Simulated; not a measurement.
# AlN: optical spectrum from first principles, part 2 of 2

Aim: the dielectric function of AlN, and the optical constants that follow from it.

DFT, PBE, plane-wave PAW, default files, scalar-relativistic, independent-particle optical response without local fields.

So far. Step 2 (Ground state and bands): There is a gap, 3.33 eV on the path, so no carriers' term is needed. The cell is left with a pressure of 4.9 GPa, as it stands unrelaxed at this level.

## Step 3: Spectrum (continued)

Optical constants at common wavelengths, from n + ik = √ε:

| wavelength (nm) | n | k | R (%) | 1/α |
| --- | --- | --- | --- | --- |
| 1550 | 2.18 | 0.000 | 13.8 | over 1 mm |
| 1064 | 2.19 | 0.000 | 13.9 | over 1 mm |
| 800 | 2.21 | 0.000 | 14.2 | over 1 mm |
| 633 | 2.23 | 0.000 | 14.5 | over 1 mm |
| 405 | 2.32 | 0.000 | 15.8 | over 1 mm |
| 308 | 2.51 | 0.000 | 18.5 | 49 µm |
| 248 | 2.80 | 0.175 | 22.7 | 113 nm |

Rows near the edge hang on the gap, which this functional as a rule makes too small, and phonon-assisted absorption is left out.

A film 1 µm thick would pass 74 % of daylight and look colourless, dimmed by reflection in transmission (x = 0.314, y = 0.331).

The f-sum over the summed bands holds 6.3 of the cell's 8 electrons outside the frozen cores, 2 of which lie in bands more than 12 eV below the Fermi level, whose transitions come at higher energies. Up to 20 eV the strength has a mean oscillator energy of 9.7 eV, close to the main peak.

## Step 4: Static response with local fields

A static field by perturbation theory: the induced potential is included, and the Born charges come with it.

This step: DFT, PBE, plane-wave PAW, default files, scalar-relativistic, static field response by perturbation theory with local fields.

Input file input.yaml:

```yaml
crystal:
  lattice:
    - [0.0, 2.1839935596, 2.1839935596]
    - [2.1839935596, 0.0, 2.1839935596]
    - [2.1839935596, 2.1839935596, 0.0]
  atoms:
    - { symbol: Al, position: [0.0, 0.0, 0.0] }
    - { symbol: "N", position: [0.25, 0.25, 0.25] }
kpoints:
  mp_grid: { grid: [9, 9, 9] }
scf:
  occupations: { method: fixed }
hamiltonian:
  xc: pbe
  pseudopotentials: { kind: paw }
dielectric: {}
```

On the command line:

```sh
dft run input.yaml --threads 4 --pin off --max-ram 8192MiB --backend cpu --events-out ev --progress --plain --runs-dir out
```

Numbers of over 12 decimals in the logs are rounded to 6 here.

Log:

```text
[...]
Crystal: 2 atoms, lattice volume = 20.835 Å³
Basis set: ecut = 420 eV, 411 PW (Γ), exchange–correlation on 48×48×48 points (8 copies of the dense FFT grid, shifted against one another)
Bands: 8, of which v1, the nominal top of the filled ones, is band 4 counted from 1 (3 counted from 0)
Symmetry: 24 space group operations
k-points: 125 of 729 (irreducible under 4 space group operations, time reversal used)
[...]
SCF iter   1: F=—  HF=-924.203387 eV  |F-HF|=—  |Δ(HF+E_count)|=         —  Δρ=7.09e-4  dr2=3.15e-5  ethr=1.77e-3  ⟨swp⟩=4.7  Hψ=6603  notcnv=0  defer=44
[...]
SCF iter   6: F=-924.203532 eV  HF=-924.203532 eV  |F-HF|=5.34e-12  |Δ(HF+E_count)|=   2.10e-9  Δρ=2.17e-7  dr2=4.05e-12  ethr=1.25e-12  ⟨swp⟩=2.4  Hψ=2471  notcnv=0
SCF 1 converged in 6 iterations: F = -924.203532 eV  dr2 = 4.05e-12
[...]
DFPT response loops at Γ: preconditioner auto → none (the input reference at scf.mixing.eps_inf says where Resta's filter doesn't serve); β = 0.50; Broyden in place of MSR1
── the response to a field inside a basis, on 10×10×10 k-points: an SCF that follows is theirs, and a resumed run solves both again ──
Bands: 5, of which v1, the nominal top of the filled ones, is band 4 counted from 1 (3 counted from 0)
k-points: 110 of 1000 (irreducible under 6 space group operations, time reversal used)
[...]
Eigensolver: Dense (110 Hₖ)
SCF iter   1: F=—  HF=-924.206217 eV  |F-HF|=—  |Δ(HF+E_count)|=         —  Δρ=4.72e-4  dr2=6.08e-6  ethr=1.00e-1
[...]
SCF iter   4: F=-924.206232 eV  HF=-924.206232 eV  |F-HF|=4.16e-9  |Δ(HF+E_count)|=   3.72e-8  Δρ=7.87e-6  dr2=3.56e-9  ethr=9.38e-9
SCF 1 converged in 4 iterations: F = -924.206232 eV  dr2 = 3.56e-9
[...]
SCF converged after 6 iterations
Free energy (F): -924.203532 eV
[...]
Internal energy: -924.203532 eV  (E = F + TS)
E sigma→0 (E₀):  -924.203532 eV
Fermi energy:    6.970704 eV
[...]
--- Band table (eV; the first three rows and the last of 125) ---
[...]
--- Dielectric response (ions clamped): 3 representative field directions + reference, inside a basis on a mesh of 1000 k-points (Σ response iterations 15) ---
  ε∞ (high-frequency dielectric tensor):
        4.578473     0.000000    -0.000000
        0.000000     4.578473     0.000000
       -0.000000     0.000000     4.578473
  Born effective charges Z* (e; rows j = field, columns β = displacement):
    site 0:
         2.54635    0.00000   -0.00000
         0.00000    2.54635    0.00000
        -0.00000    0.00000    2.54635
    site 1:
        -2.54635   -0.00000    0.00000
        -0.00000   -2.54635   -0.00000
         0.00000   -0.00000   -2.54635
  Z* charge neutrality: 9.308e-4 e pre-enforcement
  solved inside a basis spanned on kpoints, on 10×10×10 k-points, its susceptibility summed on 14×14×14: ε∞ is read to err by 1.2e-2, Z* by 9.0e-3 e (field_mesh: kpoints solves on kpoints); Z* is corrected for what the basis lacks
```

The job ended after 3 s (4 threads of Intel Xeon 6975P-C (Granite Rapids), shared host; peak memory 0.47 GiB).

Read-outs, printed or worked out from the files:

* electronic dielectric constant ε∞, mean over x, y and z (by symmetry where fewer were run): 4.579

ε∞ with local fields:

```
4.58 0.00 0.00
0.00 4.58 0.00
0.00 0.00 4.58
```

Diagonal elements. Born, by row:

| atom | Z*xx (e) | Z*yy (e) | Z*zz (e) |
| --- | --- | --- | --- |
| Al1 | 2.546 | 2.546 | 2.546 |
| N2 | -2.546 | -2.546 | -2.546 |

Mean Born charges are Al +2.55 and N -2.55, against formal valences of +3 and -3. They fall short of the ionic values, as in covalent bonds.

## Step 5: Results

```yaml
gap_on_the_path: 3.33 eV
least_direct_gap_on_the_path: 4.19 eV
electronic_dielectric_constant_eps_infinity_mean_over_x_y_and_z_by_symmetry_where_fewer_were_run_independent_particles: 4.73
absorption_onset_first_axis_alpha_over_1e4_cm_minus1_or_the_direct_gap_if_that_lies_higher: 4.19 eV
main_peak_of_im_epsilon_first_axis: 8.00 eV
electronic_dielectric_constant_eps_infinity_mean_over_x_y_and_z_by_symmetry_where_fewer_were_run_static_response_with_local_fields: 4.58
```

**Reading.** At this level (PBE, independent particles) AlN has ε∞ = 4.73 (4.58 with local fields) and n = 2.18 at 1550 nm; absorption sets in near 4.2 eV, and Im ε peaks at 8.0 eV. The gap is indirect (3.33 eV), so absorption without phonons can begin only at the direct gap of 4.19 eV. Absorption passes 10⁴ cm⁻¹ from the direct gap on, 4.19 eV, in the ultraviolet, so the visible is passed. Distinct maxima of Im ε, read by a parabola through the highest points, lie at 8.00 eV (8.9), 11.26 eV (7.3), 12.15 eV (6.1) and 12.75 eV (6.5). The f-sum over the summed bands holds 6.3 of the cell's 8 electrons outside the frozen cores, 2 of which lie in bands more than 12 eV below the Fermi level, whose transitions come at higher energies. Up to 20 eV the strength has a mean oscillator energy of 9.7 eV, close to the main peak. A film 1 µm thick would pass 74 % of daylight and look colourless, dimmed by reflection in transmission (x = 0.314, y = 0.331). With local fields and the functional's kernel the static response is 4.58 against 4.73 for independent particles (-3 %). In the base spectrum excitons and phonon-assisted transitions are missing, and so are local fields; PBE gaps are as a rule too small, which pulls the onset down and ε∞ up. In the base run ε includes the program's bounded estimate of what the bands above those summed add.

[Logs are printed without paths, hosts, clocks, repeated set-up lines and the standing remarks that a program may print on its own settings, such as how far it seeks lower states.]

[Hosts, paths, dates, database ids (printed as entryN), source tags and the programs' standing remarks are cut or masked in the printed files.]
